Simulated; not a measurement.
# NbPO5 (P4/nmm):H_i (+1), local modes and isotope shifts

Which modes are local to H_i in NbPO5 (P4/nmm), and how do they shift with mass?

Program: an electronic-structure code. Level of theory: plane-wave PAW DFT, PBEsol; finite-displacement force constants among the atoms nearest to a defect, the others at rest. Results are calculated unless marked as measured.

### 1. The structure

The cell holds 29 atoms: 4 Nb, 4 P, 20 O and 1 H. Its edges and angles: a = 7.627 Å, b = 7.627 Å, c = 9.119 Å, α = 53.3°, β = 53.3°, γ = 73.4°. It derives from NbPO5 (space group P4/nmm). Nearest the centre at fractional (0.244, 0.744, 0.256): O13 at 0.93 Å, Nb3 at 1.04 Å, H29 at 1.64 Å, O20 at 2.28 Å, O12 at 2.28 Å, O17 at 2.29 Å, O9 at 2.29 Å, O14 at 3.08 Å. The cell carries charge +1.

The cell's shortest repeat is 7.6 Å.

### 2. Vibrational modes, charge +1

Displacing only the atoms next to the defect is far cheaper than the whole cell and serves for modes that stay there; each atom costs up to six self-consistent solves.

The 7 atoms nearest to the defect's light atom are displaced in turn, the others stay at rest.

File phon.qp1/input.yaml:

```yaml
crystal:
  lattice:
    - [0.0, 6.44834444, 4.07303913]
    - [6.44834444, 0.0, 4.07303913]
    - [6.44834444, 6.44834444, 0.0]
  atoms:
    - { symbol: Nb, position: [0.35491676523, 0.8447265887, 0.65011102199] }
    - { symbol: Nb, position: [0.85549458508, 0.34739775451, 0.14846240823] }
    - { symbol: Nb, position: [0.12466099018, 0.60927182055, 0.38295219369] }
    - { symbol: Nb, position: [0.65196050611, 0.13835129973, 0.85477628635] }
    - { symbol: P, position: [0.25649586137, 0.2404282671, 0.75234720899] }
    - { symbol: P, position: [0.74501849199, 0.73727413919, 0.257781292] }
    - { symbol: P, position: [0.25651828554, 0.24048026847, 0.25066713596] }
    - { symbol: P, position: [0.74508302698, 0.73726179383, 0.75968835099] }
    - { symbol: O, position: [0.26143566598, 0.44630637104, 0.5466964393] }
    - { symbol: O, position: [0.75382229605, 0.94276811284, 0.05044318289] }
    - { symbol: O, position: [0.4635510475, 0.25453771604, 0.73893342191] }
    - { symbol: O, position: [0.94948624917, 0.74354516944, 0.25071855815] }
    - { symbol: O, position: [0.31256990094, 0.88825678626, 0.14966634824] }
    - { symbol: O, position: [0.86494862169, 0.36648856473, 0.63429812366] }
    - { symbol: O, position: [0.13837124635, 0.63104001203, 0.86523981732] }
    - { symbol: O, position: [0.64768267147, 0.12561153008, 0.3632628726] }
    - { symbol: O, position: [0.26092462069, 0.44718253753, 0.24455657795] }
    - { symbol: O, position: [0.75287416963, 0.94344713613, 0.75218614354] }
    - { symbol: O, position: [0.46425587167, 0.25356998429, 0.043827539] }
    - { symbol: O, position: [0.95035982587, 0.74306323266, 0.55664196278] }
    - { symbol: O, position: [0.05319349374, 0.23070052005, 0.95771863462] }
    - { symbol: O, position: [0.54022287165, 0.73006528372, 0.46057681766] }
    - { symbol: O, position: [0.05394391223, 0.23018582828, 0.25751833201] }
    - { symbol: O, position: [0.54116183317, 0.72904777642, 0.76807051529] }
    - { symbol: O, position: [0.24372524968, 0.03847301688, 0.45731553265] }
    - { symbol: O, position: [0.73584944845, 0.53313254365, 0.96475935185] }
    - { symbol: O, position: [0.24481274029, 0.03754276396, 0.76124316264] }
    - { symbol: O, position: [0.73644044266, 0.53243329626, 0.26680565003] }
    - { symbol: H, position: [0.21554918388, 1.0067746844, 0.13975068882] }
  host:
    repeats: [1, 1, 1]
    atoms:
      - { symbol: Nb, position: [0.36070694, 0.86070694, 0.63929306] }
      - { symbol: Nb, position: [0.86070694, 0.36070694, 0.13929306] }
      # ... 26 more atoms of the perfect host
total_charge: 1
basis:
  ecutwfc: 420
  xc_grid: 2
hamiltonian:
  xc: pbesol
kpoints:
  mp_grid: { grid: [1, 1, 1] }
scf:
  occupations: { method: fermi_dirac, width: 0.01 }
  max_iter: 60
output: {}
checkpoint:
  read: "../qp1.relax_smeared.run"
  write: "../phon.qp1.run"
  compress: false
  write_wavefunctions: false
  write_every: 100000
phonons:
  supercell: [1, 1, 1]
  displaced_sites: [2, 10, 12, 18, 20, 22, 28]
```

The run is started by

```console
$ dft run input.yaml --threads 4 --pin off --max-ram 7536MiB --backend cpu --events-out ev --progress --plain --runs-dir out
```

Numbers of over 12 decimals in the logs are rounded to 6 here.

The program printed:

```text
[... repeated set-up lines and file paths are left out, and long positions are rounded to six places ...]
Engine: dft, x86_64-unknown-linux-gnu
Pseudopotentials: kind: paw
Pseudopotential: Nb, paw, valence charge 13, recommended cutoff 420 eV (normal), Nb.paw
Pseudopotential: P, paw, valence charge 5, recommended cutoff 420 eV (normal), P.paw
Pseudopotential: O, paw, valence charge 6, recommended cutoff 420 eV (normal), O.paw
Pseudopotential: H, paw, valence charge 1, recommended cutoff 420 eV (normal), H.paw
Functional definition: PBEsol
  exchange = pbesol_x
  correlation = pbesol_c
Crystal: 29 atoms, lattice volume = 338.723 Å³
Basis set: ecut = 420 eV, 6633 PW (Γ), exchange–correlation on 108×108×128 points (8 copies of the dense FFT grid, shifted against one another)
Bands: 125, of which v1, the nominal top of the filled ones, is band 96 counted from 1 (95 counted from 0)
Symmetry: 1 space group operations
k-points: 1
Non-local potential: Nb, projectors of the file, l = 0: 3, l = 1: 2, l = 2: 2, l = 3: 1
Non-local potential: P, projectors of the file, l = 0: 2, l = 1: 2, l = 2: 2
Non-local potential: O, projectors of the file, l = 0: 2, l = 1: 2, l = 2: 1
Non-local potential: H, projectors of the file, l = 0: 2, l = 1: 1
PAW form: soft (Blöchl's): semilocal exchange-correlation on the pseudo side does not see the compensation charge
PAW frozen core: Nb, regenerated for the run's functional, and the local potential with it (the file was generated under x = pbe(κ = 0.804, μ = 0.219515), c = pbe(β = 0.066725))
PAW frozen core: P, regenerated for the run's functional, and the local potential with it (the file was generated under x = pbe(κ = 0.804, μ = 0.219515), c = pbe(β = 0.066725))
PAW frozen core: O, regenerated for the run's functional, and the local potential with it (the file was generated under x = pbe(κ = 0.804, μ = 0.219515), c = pbe(β = 0.066725))
PAW one-centre angular grid: Nb, 590 points (default); XC on 64 Gauss nodes
PAW one-centre angular grid: P, 110 points (default); XC on 64 Gauss nodes
PAW one-centre angular grid: O, 110 points (default); XC on 64 Gauss nodes
PAW one-centre angular grid: H, 110 points (default); XC on 64 Gauss nodes
Initial density: read from a saved state, or passed on in memory by an earlier SCF of this step, an earlier step, the calling program or the single point that the run made first
Initial wavefunctions: those read from a saved state, or passed on in memory by an earlier step or the calling program
Functional: x = pbesol(κ = 0.804, μ = 0.123457), c = pbesol(β = 0.046)
iter 1 solved again at ethr=3.31e-11 eV; its pass at ethr=3.10e-3 eV (dr2=6.36e-8 eV) is discarded
SCF iter   1: F=—  HF=-32201.972847 eV  |F-HF|=—  |Δ(HF+E_count)|=         —  Δρ=4.54e-6  dr2=6.37e-8  ethr=3.31e-11  ⟨swp⟩=2.0  Hψ=353  notcnv=0
preconditioner: auto → Resta (q_TF=auto, 2.482 Å⁻¹)  ε∞=4.5  [insulator: Δε(μ)=3.241 eV  Ē_g=13.706 eV  σ=0.010 eV  W_gap=1.00  n_scr=78 (ndim 8)  ℏωp=25.5 eV  f_vac=0.075  D(μ)=0.00/eV (n_scr^D=0)  ε∞_Penn≈4.5]
SCF iter   2: F=—  HF=-32201.972847 eV  |F-HF|=—  |Δ(HF+E_count)|=   5.71e-9  Δρ=2.43e-6  dr2=2.23e-8  ethr=3.31e-11  ⟨swp⟩=2.0  Hψ=185  notcnv=0
SCF iter   3: F=—  HF=-32201.972847 eV  |F-HF|=—  |Δ(HF+E_count)|=   4.98e-9  Δρ=1.48e-6  dr2=9.15e-9  ethr=1.16e-11  ⟨swp⟩=2.0  Hψ=185  notcnv=0
SCF iter   4: F=—  HF=-32201.972847 eV  |F-HF|=—  |Δ(HF+E_count)|=   5.13e-9  Δρ=8.66e-7  dr2=2.46e-9  ethr=4.76e-12  ⟨swp⟩=2.0  Hψ=198  notcnv=0
SCF iter   5: F=—  HF=-32201.972847 eV  |F-HF|=—  |Δ(HF+E_count)|=  3.31e-10  Δρ=2.18e-7  dr2=1.07e-10  ethr=1.28e-12  ⟨swp⟩=2.0  Hψ=185  notcnv=0
SCF iter   6: F=—  HF=-32201.972847 eV  |F-HF|=—  |Δ(HF+E_count)|=  7.28e-11  Δρ=1.43e-7  dr2=7.67e-11  ethr=1.00e-12  ⟨swp⟩=6.0  Hψ=441  notcnv=0
[...]
SCF 7 converged in 5 iterations: F = -32201.972781 eV  dr2 = 3.50e-12
[...]
SCF 8 converged in 10 iterations: F = -32201.972808 eV  dr2 = 2.29e-12
[...]
SCF 9 converged in 5 iterations: F = -32201.972847 eV  dr2 = 2.80e-12
[...]
SCF 10 converged in 11 iterations: F = -32201.972730 eV  dr2 = 2.41e-12
[...]
SCF 11 converged in 5 iterations: F = -32201.972716 eV  dr2 = 6.06e-12
[...]
SCF 12 converged in 11 iterations: F = -32201.972797 eV  dr2 = 8.67e-13
[...]
SCF 13 converged in 5 iterations: F = -32201.972784 eV  dr2 = 2.77e-12
[...]
SCF 14 converged in 11 iterations: F = -32201.972746 eV  dr2 = 2.92e-12
[...]
SCF 39 converged in 5 iterations: F = -32201.972720 eV  dr2 = 5.38e-12
[...]
SCF 40 converged in 9 iterations: F = -32201.972824 eV  dr2 = 3.71e-12
[...]
SCF 41 converged in 5 iterations: F = -32201.972828 eV  dr2 = 4.06e-12
[...]
SCF 42 converged in 11 iterations: F = -32201.972781 eV  dr2 = 1.47e-12
[...]
SCF 43 converged in 5 iterations: F = -32201.972794 eV  dr2 = 3.32e-12
SCF converged after 7 iterations
Free energy (F): -32201.972847 eV
Harris-Foulkes:  -32201.972847 eV  (|F-HF|=3.64e-12)
Internal energy: -32201.972847 eV  (E = F + TS)
E sigma→0 (E₀):  -32201.972847 eV
Fermi energy:    7.305066 eV
--- Per-component energies (eV) ---
  E_band       = -1218.778464
  E_kinetic    = 5404.542915
  E_local      = -12886.842225  (includes V_loc(G=0)·N_el)
  E_nonlocal   = 1553.363820
  E_hartree    = 4426.514937
  E_xc         = -2399.512554
  E_vxc        = -2962.313967  (∫ρ·V_xc dr)
  E_paw        = -17335.173141  (= ΣΔE_a)
  E_vpaw       = -1180.607294  (= ΣTr[D̂ρ^β])
  E_aug_tail   = 0.048401  (compensation charges beyond the density's cutoff)
  E_ewald      = -10966.559979
  E_core_change = 1.644978  (= ΣΔE_core)
  E_smearing   = -0.000000  (= −TS)
  E_closure    = 0.000000  (closes the sum)
  E_deformation_potential = 14.363882  (in the stress; not in F)
  Σ components = -32201.972847   (vs F -32201.972847, Δ=0.00e0)
--- Forces (eV/Å), atoms counted from 1 ---
  atom   1  Nb     0.00408305    -0.00398572    -0.00190498
  atom   2  Nb     0.00299641    -0.00602127     0.00057527
  atom   3  Nb    -0.00128226     0.00118648     0.00123168
  atom   4  Nb    -0.00620263     0.00484092     0.00106274
  [... 4 atoms left out ...]
  atom   9  O     -0.00005930    -0.00453038    -0.00314364
  [... 2 atoms left out ...]
  atom  12  O      0.00109933    -0.00237650     0.00351851
  atom  13  O      0.00527124    -0.00193526    -0.00011503
  atom  14  O     -0.00087205    -0.00015339    -0.00256517
  [... 2 atoms left out ...]
  atom  17  O      0.00390965     0.00007871    -0.00493088
  atom  18  O      0.00254614     0.00030240     0.00138496
  [... 1 atom left out ...]
  atom  20  O     -0.00010531    -0.00169531     0.00423407
  [... 8 atoms left out ...]
  atom  29  H     -0.00359955     0.00441307    -0.00015795
  max |Σ_I F_I| component: 5.78e-7 eV/Å
--- Band table (eV) ---
  k-point 0: bands = ["-49.4659", "-49.2261", "-48.6122", "-48.5787", [... 117 left out ...] "15.7708", "15.8155", "15.9282", "15.9312"]
--- Phonons: 42 displaced members + reference (amplitude 0.0025 Å, Σ member SCF iterations 325) ---
  symmetry images taken by strict's conditions (phonons.symmetry_images: auto; settled by no image being taken that strict refuses)
  force constants formed among 7 of 29 sites (Nb 2, O 10, O 12, O 18, O 20, O 22, H 28); the other 22 at rest. The modes move the named sites alone.
  the frequencies, the zero-point energy and the sums are of the block with the acoustic sum rule laid on its rows. Row sums over every site: 4.8e-4 eV/Å² at the most
  transpose residual: 3.2e-4 eV/Å²
  largest component of a force at the reference: 7.8e-3 eV/Å on a named site, 6.6e-3 eV/Å on a site at rest
  frequencies among the named sites at Γ of the cell (cm⁻¹): 170.60 228.04 239.86 253.89 284.89 293.45 301.58 311.54 342.41 364.88 375.19 382.31 421.72 479.47 598.84 823.54 903.05 942.20 945.08 983.33 3464.95
  unstable modes among the named sites: 0
  frequencies as built, with no sum rule (cm⁻¹): 170.59 228.05 239.86 253.89 284.89 293.45 301.58 311.54 342.42 364.89 375.19 382.31 421.72 479.46 598.85 823.54 903.05 942.21 945.08 983.33 3464.95
  zero-point energy: 0.812768 eV/cell   skipped modes (ω ≤ 0): 0
  not written: the harmonic force-constant file, the file of eigenvectors (these modes' are written with the force constants), the density of states and the dispersion, which are of every site
```

Wall time 27 s (4 threads of Intel Xeon 6975P-C (Granite Rapids), shared host); peak memory 0.59 GiB.

Frequencies (cm⁻¹): 171, 228, 240, 254, 285, 293, 302, 312, 342, 365, 375, 382, 422, 479, 599, 824, 903, 942, 945, 983, 3465.

The highest modes, neighbours within 0.3 cm⁻¹ together, with the atoms that hold the largest share of the mass-weighted motion:

```
mode (cm⁻¹)  modes  mostly on  share
       3465      1        H29   0.94
        983      1  4 O atoms   0.98
        945      1  4 O atoms   0.99
        942      1        H29   0.84
        903      1  4 O atoms   0.89
        824      1  4 O atoms   1.00
        599      1        O13   0.81
        479      1        H29   0.60
        422      1  4 O atoms   0.97
        382      1  5 O atoms   0.96
        375      1  4 O atoms   0.92
        365      1  4 O atoms   0.98
```

Displacements in the mode at 3465 cm⁻¹, the longest set to 1:

```
atom      x      y      z
 H29   0.71  -0.70   0.11
 O13  -0.04   0.04  -0.01
```

The same force constants with one atom's mass changed (harmonic; one of equivalent atoms and modes; a selection: the three modes with most weight on each atom were tried, and rows pass where the shift fits the atom's share). 0.113 u is the muon, whose zero-point motion makes the harmonic value poor.

```
atom  mass (u)  new mass (u)  mode (cm⁻¹)  with the new mass (cm⁻¹)  old over new
 H29     1.008         0.113         3465                     10064         0.344
 H29     1.008         2.014         3465                      2521         1.374
 H29     1.008         2.014          942                       677         1.391
 H29     1.008         3.016         3465                      2117         1.637
 O23    15.999        17.999          983                       973         1.011
 O23    15.999        17.999          945                       930         1.016
 O13    15.999        17.999          599                       571         1.048
 O23    15.999        17.999          342                       337         1.017
 O13    15.999        17.999          254                       244         1.039
 O13    15.999        17.999          171                       165         1.033
```

### 3. Results

* atoms displaced: 7
* highest modes: 3465, 983, 945, 942 cm⁻¹
* highest mode lies on: H29, share 0.94

**Reading.** The highest mode among the displaced atoms lies at 3465 cm⁻¹, with a share of 0.94 on H29. More than 3 % above the host's highest zone-centre mode (1203 cm⁻¹, from a linear-response run of the host's unit cell, which may be at another functional or a lower cutoff, so it is good to some per cent) lie 3465 cm⁻¹ (H29). A mode above the host's spectrum can't spread into the crystal, and holding atoms can only lower the highest mode, so that one is local unless the host has higher modes off the zone centre. In the relaxed cell the nearest neighbours of H29 are O13 at 0.99 Å, O23 at 2.23 Å and O21 at 2.25 Å. Deuterium moves the 3465 cm⁻¹ mode to 2521 cm⁻¹, a ratio of 1.374 against √2 = 1.414 for a hydrogen on a fixed wall. These values are harmonic: anharmonicity lowers a free stretch of hydrogen by some per cent, and for hydrogen in a short hydrogen bond or a bridge it is much larger. Limits: harmonic modes at zero temperature, the far atoms held, one cell of 29 atoms sampled at the zone centre, and PBEsol's own bond lengths, which move frequencies by a few per cent.

[Logs are printed without paths, hosts, clocks, repeated set-up lines and the standing remarks that a program may print on its own settings, such as how far it seeks lower states.]

[Hosts, paths, dates, database ids (printed as entryN), source tags and the programs' standing remarks are cut or masked in the printed files.]

[For some hosts the program warned that the k-mesh of the response run may be too coarse for force constants and the static dielectric constant; such warnings are not shown here.]
